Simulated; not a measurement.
# SrCl2 (Fm-3m): I_Cl, q = +1

How does the lattice of SrCl2 (Fm-3m) respond to I_Cl at charge +1, and which states lie at the filling edge? The model is a cell of 54 host atoms with 1 Cl taken out and 1 I put in.

Method: plane-wave PAW DFT, PBEsol; relaxation and single points of a defect supercell at fixed charge in a uniform background.

## (1) The starting structure

The cell holds 54 atoms: 18 Sr, 35 Cl and 1 I. Its edges and angles: a = 9.769 Å, b = 14.653 Å, c = 14.653 Å, α = 60.0°, β = 60.0°, γ = 60.0°. It derives from SrCl2 (space group Fm-3m). Nearest the centre at fractional (0.625, 0.417, 0.417): I42 at 0.00 Å, Sr43 at 2.99 Å, Sr13 at 2.99 Å, Sr49 at 2.99 Å, Sr40 at 2.99 Å, Cl5 at 3.45 Å, Cl11 at 3.45 Å, Cl32 at 3.45 Å. The cell carries charge +1.

Structure file:

```xyz
54
Lattice="0.0000 6.9077 6.9077 10.3615 0.0000 10.3615 10.3615 10.3615 0.0000" Properties=species:S:1:pos:R:3 pbc="T T T"
Sr    0.0000    0.0000    0.0000
Cl    5.1807    5.1807    5.1807
Cl    1.7269    1.7269    1.7269
Sr    3.4538    3.4538    0.0000
Cl    8.6346    8.6346    5.1807
Cl    5.1807    5.1807    1.7269
Sr    6.9077    6.9077    0.0000
Cl   12.0884   12.0884    5.1807
Cl    8.6346    8.6346    1.7269
Sr    3.4538    0.0000    3.4538
Cl    8.6346    5.1807    8.6346
Cl    5.1807    1.7269    5.1807
Sr    6.9077    3.4538    3.4538
Cl   12.0884    8.6346    8.6346
Cl    8.6346    5.1807    5.1807
Sr   10.3615    6.9077    3.4538
Cl   15.5422   12.0884    8.6346
Cl   12.0884    8.6346    5.1807
Sr    6.9077    0.0000    6.9077
Cl   12.0884    5.1807   12.0884
Cl    8.6346    1.7269    8.6346
Sr   10.3615    3.4538    6.9077
Cl   15.5422    8.6346   12.0884
Cl   12.0884    5.1807    8.6346
Sr   13.8153    6.9077    6.9077
Cl   18.9961   12.0884   12.0884
Cl   15.5422    8.6346    8.6346
Sr    0.0000    3.4538    3.4538
Cl    5.1807    8.6346    8.6346
Cl    1.7269    5.1807    5.1807
Sr    3.4538    6.9077    3.4538
Cl    8.6346   12.0884    8.6346
Cl    5.1807    8.6346    5.1807
Sr    6.9077   10.3615    3.4538
Cl   12.0884   15.5422    8.6346
Cl    8.6346   12.0884    5.1807
Sr    3.4538    3.4538    6.9077
Cl    8.6346    8.6346   12.0884
Cl    5.1807    5.1807    8.6346
Sr    6.9077    6.9077    6.9077
Cl   12.0884   12.0884   12.0884
I     8.6346    8.6346    8.6346
Sr   10.3615   10.3615    6.9077
Cl   15.5422   15.5422   12.0884
Cl   12.0884   12.0884    8.6346
Sr    6.9077    3.4538   10.3615
Cl   12.0884    8.6346   15.5422
Cl    8.6346    5.1807   12.0884
Sr   10.3615    6.9077   10.3615
Cl   15.5422   12.0884   15.5422
Cl   12.0884    8.6346   12.0884
Sr   13.8153   10.3615   10.3615
Cl   18.9961   15.5422   15.5422
Cl   15.5422   12.0884   12.0884
```

The host's dielectric constants go in as inputs: 3.02 for the electrons alone, 7.80 with the ions, from a response run on this crystal (DFPT, PBEsol) at that run's own cell.

The cell's shortest repeat is 9.8 Å.

Spin is on, and the cell's moment is fixed at 1 μB.

## (2) Relaxing the atoms, PBEsol

Random displacements of about 0.05 Å break the site symmetry at the start, so that the relaxation can reach a distorted minimum if there is one. Forces are taken at one point at (¼, ¼, ¼). The cell holds 1 electron fewer than the neutral one, with a uniform background that keeps it neutral on the whole. The electron count is odd, so at least one spin is unpaired; this run locks the moment at 1 μB.

Input file qp1_M1.relax/input.yaml:

```yaml
crystal:
  lattice:
    - [0.0, 3.45382961, 3.45382961]
    - [3.45382961, 0.0, 3.45382961]
    - [3.45382961, 3.45382961, 0.0]
  atoms:
    - { symbol: Sr, position: [0.0, 0.0, 0.0] }
    - { symbol: Cl, position: [0.75, 0.75, 0.75] }
    - { symbol: Cl, position: [0.25, 0.25, 0.25] }
  supercell: [2, 3, 3]
  defects: [{ substitution: { at: 41, symbol: I } }]
total_charge: 1
basis:
  ecutwfc: 420
  xc_grid: 2
hamiltonian:
  xc: pbesol
kpoints:
  mp_grid: { grid: [1, 1, 1], shift: [0.25, 0.25, 0.25] }
magnetization:
  spin_polarized: true
  initial_magnetization: 1
  spin_locking: { lock_magnetization: hard }
scf:
  occupations: { method: fixed }
  max_iter: 60
output:
  forces: true
  charged_corrections: { epsilon: 3.02, static_epsilon: 7.8 }
relax:
  f_tol: 0.02
  max_steps: 80
  random_displacement: { amplitude: 0.05, seed: 7787 }
checkpoint:
  write: "../qp1_M1.relax.run"
  compress: false
  write_wavefunctions: true
  write_every: 100000
```

Command:

```bash
dft run input.yaml --threads 4 --pin off --max-ram 7536MiB --backend cpu --events-out ev --progress --plain --runs-dir out
```

Numbers of over 12 decimals in the logs are rounded to 6 here.

Output:

```text
[... repeated set-up lines and file paths are left out, and long positions are rounded to six places ...]
Engine: dft, aarch64-unknown-linux-gnu
Pseudopotentials: kind: paw
Pseudopotential: Sr, paw, valence charge 10, recommended cutoff 420 eV (normal), Sr.paw
Pseudopotential: Cl, paw, valence charge 7, recommended cutoff 420 eV (normal), Cl.paw
Pseudopotential: I, paw, valence charge 17, recommended cutoff 420 eV (normal), I.paw
Functional definition: PBEsol
  exchange = pbesol_x
  correlation = pbesol_c
Crystal: 54 atoms, lattice volume = 1483.219 Å³
Basis set: ecut = 420 eV, 29085 PW (Γ), exchange–correlation on 144×200×200 points (8 copies of the dense FFT grid, shifted against one another)
Bands: 275, of which v1, the nominal top of the filled ones, is band 221 counted from 1 (220 counted from 0)
Symmetry: 1 space group operations
k-points: 1
Non-local potential: Sr, projectors of the file, l = 0: 3, l = 1: 2, l = 2: 2
Non-local potential: Cl, projectors of the file, l = 0: 2, l = 1: 2, l = 2: 2
Non-local potential: I, projectors of the file, l = 0: 2, l = 1: 2, l = 2: 2, l = 3: 2
PAW form: soft (Blöchl's): semilocal exchange-correlation on the pseudo side does not see the compensation charge
PAW frozen core: Sr, regenerated for the run's functional, and the local potential with it (the file was generated under x = pbe(κ = 0.804, μ = 0.219515), c = pbe(β = 0.066725))
PAW frozen core: Cl, regenerated for the run's functional, and the local potential with it (the file was generated under x = pbe(κ = 0.804, μ = 0.219515), c = pbe(β = 0.066725))
PAW frozen core: I, regenerated for the run's functional, and the local potential with it (the file was generated under x = pbe(κ = 0.804, μ = 0.219515), c = pbe(β = 0.066725))
PAW one-centre angular grid: Sr, 110 points (default); XC on 64 Gauss nodes
PAW one-centre angular grid: Cl, 110 points (default); XC on 64 Gauss nodes
PAW one-centre angular grid: I, 590 points (default); XC on 64 Gauss nodes
Initial density: superposition of atomic densities (chi_scale 0.1, normalization cell, long waves kept (reshape's long-wave potential 0.22 eV rms))
Starting moments: Σ|m| = 1 μB on 54 of 54 sites
Initial wavefunctions: pseudopotential atomic-orbital guess
Functional: x = pbesol(κ = 0.804, μ = 0.123457), c = pbesol(β = 0.046)
SCF iter   1: F=—  HF=-107581.600520 eV  |F-HF|=—  |Δ(HF+E_count)|=         —  Δρ=2.29e-2 (↑2.20e-2 ↓2.29e-2)  dr2=5.99e1  dr2_m=1.00e-2  M=1.000 μB ∫|m|=1.016 μB  β_m=0.30  ethr=3.10e-3  ⟨swp⟩=10.0  Hψ=2676  notcnv=0  defer=104
preconditioner: auto → Resta (q_TF=auto, 2.229 Å⁻¹)  ε∞=3.0  [insulator: Δε(μ)=0.004 eV  Ē_g=13.618 eV  n_scr=280 (ndim 8)  ℏωp=19.2 eV  f_vac=0.011  ε∞_Penn≈3.0]
spin=Collinear: Resta preconditioning applied to the charge; magnetization (m = ρ↑ − ρ↓) channel mixes plain (no charge-response kernel on spin).
[...]
SCF iter   8: F=—  HF=-107557.248676 eV  |F-HF|=—  |Δ(HF+E_count)|=   1.27e-2  Δρ=1.55e-3 (↑1.25e-4 ↓1.55e-3)  dr2=5.58e-2  dr2_m=7.65e-3  M=1.000 μB ∫|m|=1.051 μB  β_m=0.58  ethr=8.07e-6  ⟨swp⟩=6.0  Hψ=903  notcnv=0  defer=105
SCF iter   9: F=—  HF=-107557.247303 eV  |F-HF|=—  |Δ(HF+E_count)|=   1.37e-3  Δρ=9.33e-4 (↑7.78e-5 ↓9.33e-4)  dr2=2.04e-2  dr2_m=2.85e-3  M=1.000 μB ∫|m|=1.052 μB  β_m=0.79  ethr=8.07e-6  ⟨swp⟩=3.0  Hψ=568  notcnv=0  defer=105
SCF iter  10: F=—  HF=-107557.247396 eV  |F-HF|=—  |Δ(HF+E_count)|=   9.27e-5  Δρ=1.53e-3 (↑5.99e-5 ↓1.53e-3)  dr2=5.74e-2  dr2_m=7.86e-3  M=1.000 μB ∫|m|=1.052 μB  β_m=0.59  ethr=4.62e-6  ⟨swp⟩=3.0  Hψ=676  notcnv=0  defer=105  recentre
[...]
SCF iter  51: F=-107557.246896 eV  HF=-107557.247237 eV  |F-HF|=3.40e-4  |Δ(HF+E_count)|=   1.79e-9  Δρ=1.42e-4 (↑7.18e-7 ↓1.42e-4)  dr2=4.93e-4  dr2_m=6.89e-5  M=1.000 μB ∫|m|=1.053 μB  β_m=0.00  ethr=1.09e-7  ⟨swp⟩=1.0  Hψ=454  notcnv=0  defer=105
SCF iter  52: F=-107557.246897 eV  HF=-107557.247237 eV  |F-HF|=3.40e-4  |Δ(HF+E_count)|=   2.32e-7  Δρ=1.42e-4 (↑6.99e-7 ↓1.42e-4)  dr2=4.92e-4  dr2_m=6.82e-5  M=1.000 μB ∫|m|=1.053 μB  β_m=0.00  ethr=1.09e-7  ⟨swp⟩=1.0  Hψ=454  notcnv=0  defer=105
SCF iter  53: F=-107557.246915 eV  HF=-107557.247236 eV  |F-HF|=3.21e-4  |Δ(HF+E_count)|=   4.60e-7  Δρ=1.50e-4 (↑6.68e-7 ↓1.50e-4)  dr2=4.99e-4  dr2_m=7.69e-5  M=1.000 μB ∫|m|=1.053 μB  β_m=0.00  ethr=1.09e-7  ⟨swp⟩=1.0  Hψ=454  notcnv=0  defer=105
SCF iter  54: F=-107557.222965 eV  HF=-107557.247236 eV  |F-HF|=2.43e-2  |Δ(HF+E_count)|=   2.59e-7  Δρ=1.38e-3 (↑6.61e-7 ↓1.38e-3)  dr2=3.91e-2  dr2_m=6.43e-3  M=1.000 μB ∫|m|=1.053 μB  β_m=0.00  ethr=1.09e-7  ⟨swp⟩=1.0  Hψ=454  notcnv=0  defer=105  recentre
SCF iter  55: F=-107557.140554 eV  HF=-107557.247250 eV  |F-HF|=1.07e-1  |Δ(HF+E_count)|=   1.34e-5  Δρ=2.54e-3 (↑6.25e-7 ↓2.54e-3)  dr2=1.56e-1  dr2_m=2.20e-2  M=1.000 μB ∫|m|=1.053 μB  β_m=0.00  ethr=1.09e-7  ⟨swp⟩=1.5  Hψ=456  notcnv=0  defer=105  recentre
SCF iter  56: F=-107557.245383 eV  HF=-107557.247236 eV  |F-HF|=1.85e-3  |Δ(HF+E_count)|=   1.36e-5  Δρ=3.92e-4 (↑6.70e-7 ↓3.92e-4)  dr2=3.06e-3  dr2_m=5.23e-4  M=1.000 μB ∫|m|=1.052 μB  β_m=0.00  ethr=1.09e-7  ⟨swp⟩=1.0  Hψ=454  notcnv=0  defer=105  recentre
SCF iter  57: F=-107557.246889 eV  HF=-107557.247236 eV  |F-HF|=3.47e-4  |Δ(HF+E_count)|=   5.15e-8  Δρ=1.65e-4 (↑6.70e-7 ↓1.65e-4)  dr2=5.81e-4  dr2_m=9.23e-5  M=1.000 μB ∫|m|=1.053 μB  β_m=0.00  ethr=1.09e-7  ⟨swp⟩=1.0  Hψ=454  notcnv=0  defer=105
SCF iter  58: F=-107557.140197 eV  HF=-107557.247236 eV  |F-HF|=1.07e-1  |Δ(HF+E_count)|=   1.39e-7  Δρ=2.54e-3 (↑6.66e-7 ↓2.54e-3)  dr2=1.56e-1  dr2_m=2.19e-2  M=1.000 μB ∫|m|=1.053 μB  β_m=0.00  ethr=1.09e-7  ⟨swp⟩=1.0  Hψ=1012  notcnv=0  recentre
SCF iter  59: F=-107557.246845 eV  HF=-107557.247236 eV  |F-HF|=3.91e-4  |Δ(HF+E_count)|=   1.31e-7  Δρ=1.57e-4 (↑6.69e-7 ↓1.57e-4)  dr2=5.78e-4  dr2_m=8.36e-5  M=1.000 μB ∫|m|=1.053 μB  β_m=0.00  ethr=1.09e-7  ⟨swp⟩=1.0  Hψ=1012  notcnv=0
SCF iter  60: F=-107557.246912 eV  HF=-107557.247236 eV  |F-HF|=3.24e-4  |Δ(HF+E_count)|=   7.19e-9  Δρ=1.40e-4 (↑6.68e-7 ↓1.40e-4)  dr2=4.75e-4  dr2_m=6.69e-5  M=1.000 μB ∫|m|=1.053 μB  β_m=0.00  ethr=1.09e-7  ⟨swp⟩=1.0  Hψ=1012  notcnv=0
Error: did not converge after 60 iterations: dr2 = 4.75e-4 (threshold 1.00e-5), under the density mixer `msr1`, which `scf.mixing.algorithm: auto` chose by the deck's other keys (a typed `msr1` with `scf.mixing.negative_modes: turned` turns such directions [...]
```

The job ended after 2.5 min (4 threads of Arm Neoverse V2, shared host; peak memory 3.7 GiB).

Reading the cycles: dr2 is the Hartree energy of the density residual (eV), the measure of convergence; HF is the Harris–Foulkes estimate of the energy, which meets the free energy F at convergence.

Residual by cycle:

cycle, log10 residual and a bar from the least value:
```
        1        1.8 ##############################
        6       -0.7 ###############
       12       -2.5 #####
       17       -0.8 ###############
       22       -3.2 #
       28       -3.2 #
       33       -2.7 ###
       39       -3.3 
       44       -3.1 #
       49       -0.8 ###############
       55       -0.8 ###############
       60       -3.3
```

No converged result was reached; the numbers in the log don't describe the system.

After 60 cycles the residual stands at 4.7e-4, against 6.2e-4 at cycle 31 and a least value of 4.7e-4. The cap of 60 cycles in the input ended the loop.

The program's message: “Error: did not converge after 60 iterations: dr2 = 4.75e-4 (threshold 1.00e-5), under the density mixer `msr1`, which `scf.mixing.algorithm: auto` chose by the deck's other keys (a typed `msr1` with ` …”

## (3) Geometry

Each atom starts 0.05 Å or so off its site in a random direction: a symmetric start keeps its symmetry, and would miss off-centre moves and Jahn–Teller distortions. Forces are taken at one point at (¼, ¼, ¼). The cell holds 1 electron fewer than the neutral one, with a uniform background that keeps it neutral on the whole. The electron count is odd, so at least one spin is unpaired; this run locks the moment at 1 μB.

The mend: a small smearing, so that levels that cross can share an electron.

qp1_M1.relax_smeared/input.yaml, as its differences from qp1_M1.relax/input.yaml of step 2:

```diff
@@ -24,3 +24,3 @@
 scf:
-  occupations: { method: fixed }
+  occupations: { method: fermi_dirac, width: 0.01 }
   max_iter: 60
@@ -34,3 +34,3 @@
 checkpoint:
-  write: "../qp1_M1.relax.run"
+  write: "../qp1_M1.relax_smeared.run"
   compress: false
```

Output:

```text
[...]
Crystal: 54 atoms, lattice volume = 1483.219 Å³
Basis set: ecut = 420 eV, 29085 PW (Γ), exchange–correlation on 144×200×200 points (8 copies of the dense FFT grid, shifted against one another)
Bands: 275, of which v1, the nominal top of the filled ones, is band 221 counted from 1 (220 counted from 0)
Symmetry: 1 space group operations
k-points: 1
[...]
Starting moments: Σ|m| = 1 μB on 54 of 54 sites
[...]
SCF iter   1: F=—  HF=-107581.639687 eV  |F-HF|=—  |Δ(HF+E_count)|=         —  Δρ=2.31e-2 (↑2.23e-2 ↓2.31e-2)  dr2=6.17e1  dr2_m=6.33e-3  M=1.000 μB ∫|m|=1.009 μB  β_m=0.30  ethr=3.10e-3  ⟨swp⟩=12.0  Hψ=3688  notcnv=0  defer=10
[...]
spin=Collinear: Kerker preconditioning applied to the charge; magnetization (m = ρ↑ − ρ↓) channel mixes plain (no charge-response kernel on spin).
SCF iter   2: F=—  HF=-107571.176632 eV  |F-HF|=—  |Δ(HF+E_count)|=    1.05e1  Δρ=1.60e-2 (↑1.54e-2 ↓1.60e-2)  dr2=3.39e1  dr2_m=3.40e-3  M=1.000 μB ∫|m|=1.017 μB  β_m=0.65  ethr=3.10e-3  ⟨swp⟩=4.0  Hψ=1046  notcnv=0  defer=98
[...]
SCF iter  15: F=-107557.257777 eV  HF=-107557.257777 eV  |F-HF|=9.90e-9  |Δ(HF+E_count)|=   4.56e-7  Δρ=2.72e-6 (↑1.78e-6 ↓2.72e-6)  dr2=1.45e-6  dr2_m=1.57e-8  M=1.000 μB ∫|m|=1.039 μB  ethr=1.73e-9  ⟨swp⟩=3.5  Hψ=1441  notcnv=0
SCF 1 converged in 15 iterations: F = -107557.257777 eV  dr2 = 1.45e-6
[...]
relax step   1: F+E_penalty+E_count = -107557.25777735 eV  Δ(F+E_penalty+E_count) = +0.000e0 eV  max|allowed force component| = 1.056e0 eV/Å  Δτ_max = 0.0000 Å  (15 SCF iters, dr2 threshold 1.00e-5 eV, accepted)
[... the SCF cycles and remarks between the steps are left out from here to the last step ...]
relax step   2: F+E_penalty+E_count = -107557.92514518 eV  Δ(F+E_penalty+E_count) = -6.674e-1 eV  max|allowed force component| = 3.286e-1 eV/Å  Δτ_max = 0.1949 Å  (12 SCF iters, dr2 threshold 6.97e-5 eV, accepted)
relax step   3: F+E_penalty+E_count = -107558.10409592 eV  Δ(F+E_penalty+E_count) = -1.790e-1 eV  max|allowed force component| = 1.019e-1 eV/Å  Δτ_max = 0.1462 Å  (11 SCF iters, dr2 threshold 6.75e-6 eV, accepted)
relax step   4: F+E_penalty+E_count = -107558.13275055 eV  Δ(F+E_penalty+E_count) = -2.865e-2 eV  max|allowed force component| = 1.653e-1 eV/Å  Δτ_max = 0.0439 Å  (11 SCF iters, dr2 threshold 9.99e-7 eV, accepted)
relax step   5: F+E_penalty+E_count = -107558.17411652 eV  Δ(F+E_penalty+E_count) = -4.137e-2 eV  max|allowed force component| = 2.460e-1 eV/Å  Δτ_max = 0.1977 Å  (8 SCF iters, dr2 threshold 2.63e-6 eV, accepted)
relax step   6: F+E_penalty+E_count = -107558.23214977 eV  Δ(F+E_penalty+E_count) = -5.803e-2 eV  max|allowed force component| = 1.853e-1 eV/Å  Δτ_max = 0.0464 Å  (5 SCF iters, dr2 threshold 6.05e-5 eV, accepted)
relax step   7: F+E_penalty+E_count = -107558.12495049 eV  Δ(F+E_penalty+E_count) = +1.072e-1 eV  max|allowed force component| = 5.644e-1 eV/Å  Δτ_max = 0.2000 Å  (7 SCF iters, dr2 threshold 1.95e-5 eV, rejected (line search))
relax step   8: F+E_penalty+E_count = -107558.27109486 eV  Δ(F+E_penalty+E_count) = -3.895e-2 eV  max|allowed force component| = 4.786e-2 eV/Å  Δτ_max = 0.0972 Å  (8 SCF iters, accepted)
SCF iter   1: F=—  HF=-107558.274571 eV  |F-HF|=—  |Δ(HF+E_count)|=         —  Δρ=2.29e-4 (↑1.97e-4 ↓2.29e-4)  dr2=3.95e-3  dr2_m=5.01e-5  M=1.000 μB ∫|m|=1.068 μB  β_m=0.30  ethr=6.95e-6  ⟨swp⟩=8.5  Hψ=1923  notcnv=0  defer=94
[...]
SCF iter   7: F=-107558.273672 eV  HF=-107558.273672 eV  |F-HF|=1.35e-8  |Δ(HF+E_count)|=   1.48e-7  Δρ=2.67e-7 (↑2.54e-7 ↓2.67e-7)  dr2=7.23e-9  dr2_m=3.25e-11  M=1.000 μB ∫|m|=1.068 μB  ethr=1.94e-11  ⟨swp⟩=2.0  Hψ=1679  notcnv=0
SCF 9 converged in 7 iterations: F = -107558.273672 eV  dr2 = 7.23e-9
relax step   9: F+E_penalty+E_count = -107558.27367211 eV  Δ(F+E_penalty+E_count) = -2.577e-3 eV  max|allowed force component| = 1.563e-2 eV/Å  Δτ_max = 0.0113 Å  (7 SCF iters, accepted)
NSCF: frozen V_eff on 1 k-points
the band table was solved once a step of the walk had ended and its energy, with any forces and stress, was formed, with the checks that follow a solve (2518 applications of the Hamiltonian). They found nothing against the state; [...]
SCF converged after 7 iterations
Stability checked in part: among states of this total moment the steps that led to this state did not find it unstable. No probe was made; neither looks for a lower state of another moment (fixed_total_moment; see scf.lower_state_search)
Magnetization: 1.0000 μB (221.0000 up, 220.0000 down)
Absolute magnetization: 1.0646 μB (∫|ρ↑−ρ↓|, with the PAW one-centre terms)
[...]
Per-site moments (μB) at R_I (Å): [(0.000176488, 1.215188), (0.00169834, 1.174046), (6.641002837897621e-5, 1.223981), [... 51 left out ...]
Free energy (F): -107558.273672 eV
[...]
Internal energy: -107558.273672 eV  (E = F + TS)
E sigma→0 (E₀):  -107558.273672 eV
Fermi energy:    4.053567 (↑ 6.402386, ↓ 3.968185) eV
[...]
--- Forces (eV/Å), atoms counted from 1 ---
  atom   1  Sr    -0.00629126     0.00288785    -0.00045907
  atom   2  Cl    -0.00039898     0.00056339    -0.00182254
  [... 2 atoms left out ...]
  atom   5  Cl    -0.00096468     0.00004547    -0.00019036
  [... 5 atoms left out ...]
  atom  11  Cl    -0.00283737     0.00268177    -0.00208937
  [... 1 atom left out ...]
  atom  13  Sr    -0.00069067    -0.00073737    -0.00442543
  [... 15 atoms left out ...]
  atom  29  Cl    -0.00513385     0.00035873    -0.00311089
  [... 2 atoms left out ...]
  atom  32  Cl    -0.00002335    -0.00870356     0.00328144
  [... 5 atoms left out ...]
  atom  38  Cl     0.00261985    -0.00084906    -0.00309904
  [... 1 atom left out ...]
  atom  40  Sr    -0.00737415    -0.00047356     0.00061749
  [... 1 atom left out ...]
  atom  42  I     -0.00689938     0.00393435     0.00313188
  atom  43  Sr    -0.00307753    -0.00278450     0.00235555
  [... 5 atoms left out ...]
  atom  49  Sr    -0.00172433     0.01225198     0.00650024
  [... 5 atoms left out ...]
  max |Σ_I F_I| component: 1.00e-5 eV/Å
--- Charged-cell corrections in eV (Makov–Payne, q = +1.000 e, ε = 7.800) ---
  F (periodic)     = -107558.273672  (uncorrected; the corrections below are reported, never added to it)
  E_corr1          = +0.226979  (monopole, q²α_M/2εL)
  F Makov-Payne    = -107558.046693  (F + E_corr1; no measured alignment; for a localised charge, not one spread in a band: unchecked)
  no potential alignment in this run, which stands beside a crystal: run the host's input off dft write-host-input, and read the two finished runs by dft place-levels (neither reads a slab, a wire or a sheet, whose cell leaves a vacuum)
--- Band table (eV) ---
[...]
--- Relaxed structure (9 steps of the walk, 8 accepted, 0 SCFs on fresh bases) ---
  F+E_penalty+E_count = -107558.27367211 eV   max|allowed force component| = 1.563e-2 eV/Å
  atoms:
    - { symbol: Sr, position: [0.001180, -0.000513, -0.000820] }
    - { symbol: Cl, position: [0.389665, 0.242179, 0.240716] }
    [... 2 atoms left out ...]
    - { symbol: Cl, position: [0.370000, 0.248299, 0.587022] }
    [... 5 atoms left out ...]
    - { symbol: Cl, position: [0.400063, 0.566272, 0.268801] }
    [... 1 atom left out ...]
    - { symbol: Sr, position: [0.033092, 0.329929, 0.315537] }
    [... 15 atoms left out ...]
    - { symbol: Cl, position: [0.877236, 0.248593, 0.248389] }
    [... 2 atoms left out ...]
    - { symbol: Cl, position: [0.848173, 0.268680, 0.565192] }
    [... 5 atoms left out ...]
    - { symbol: Cl, position: [0.878273, 0.587560, 0.247269] }
    [... 1 atom left out ...]
    - { symbol: Sr, position: [0.498465, 0.317932, 0.330323] }
    [... 1 atom left out ...]
    - { symbol: I, position: [0.625163, 0.417596, 0.418566] }
    - { symbol: Sr, position: [0.472582, 0.330053, 0.691074] }
    [... 5 atoms left out ...]
    - { symbol: Sr, position: [0.493999, 0.690999, 0.329447] }
    [... 5 atoms left out ...]
```

The job ended after 5.9 min (4 threads; peak memory 4.3 GiB; 23 min of CPU time).

The steps of the relaxation:

```csv
step,energy less that of the first step (eV),largest force component (eV/Å)
1,0.0000,1.0560
2,-0.6674,0.3286
3,-0.8463,0.1019
4,-0.8750,0.1653
5,-0.9163,0.2460
6,-0.9744,0.1853
7,-0.8672,0.5644
8,-1.0133,0.0479
9,-1.0159,0.0156
```

Relaxation step 7 was tried and not accepted.

The atoms that moved most (Å, from the sites as typed, ahead of the random displacement, the mean shift of all atoms taken out):

```csv
atom,dx,dy,dz,length
Cl32,0.007,-0.373,0.001,0.373
Cl11,0.019,0.368,-0.011,0.369
Sr43,0.220,0.064,-0.230,0.325
Sr49,0.213,-0.081,0.204,0.306
Sr13,-0.218,0.045,0.186,0.290
Sr40,-0.189,-0.041,-0.177,0.263
Cl9,0.006,-0.193,-0.032,0.196
Cl21,-0.006,0.188,0.035,0.191
```

The largest force component ends at 0.0156 eV/Å, within the tolerance of 0.02 eV/Å. The energy fell by 1.02 eV, counted from the randomly displaced start.

Neighbours of I42 at the end:

```csv
atom,distance (Å)
Cl32,3.060
Cl11,3.107
Sr13,3.258
Sr40,3.261
Sr43,3.263
Sr49,3.272
Cl14,3.475
Cl38,3.510
Cl29,3.514
Cl5,3.517
```

(Continued in part 2 of 2.)

[Logs are printed without paths, hosts, clocks, repeated set-up lines and the standing remarks that a program may print on its own settings, such as how far it seeks lower states.]

[Hosts, paths, dates, database ids (printed as entryN), source tags and the programs' standing remarks are cut or masked in the printed files.]

[A defect's name tells the site on which it was built; relaxed atoms can leave that site.]

[For some hosts the program warned that the k-mesh of the response run may be too coarse for force constants and the static dielectric constant; such warnings are not shown here.]
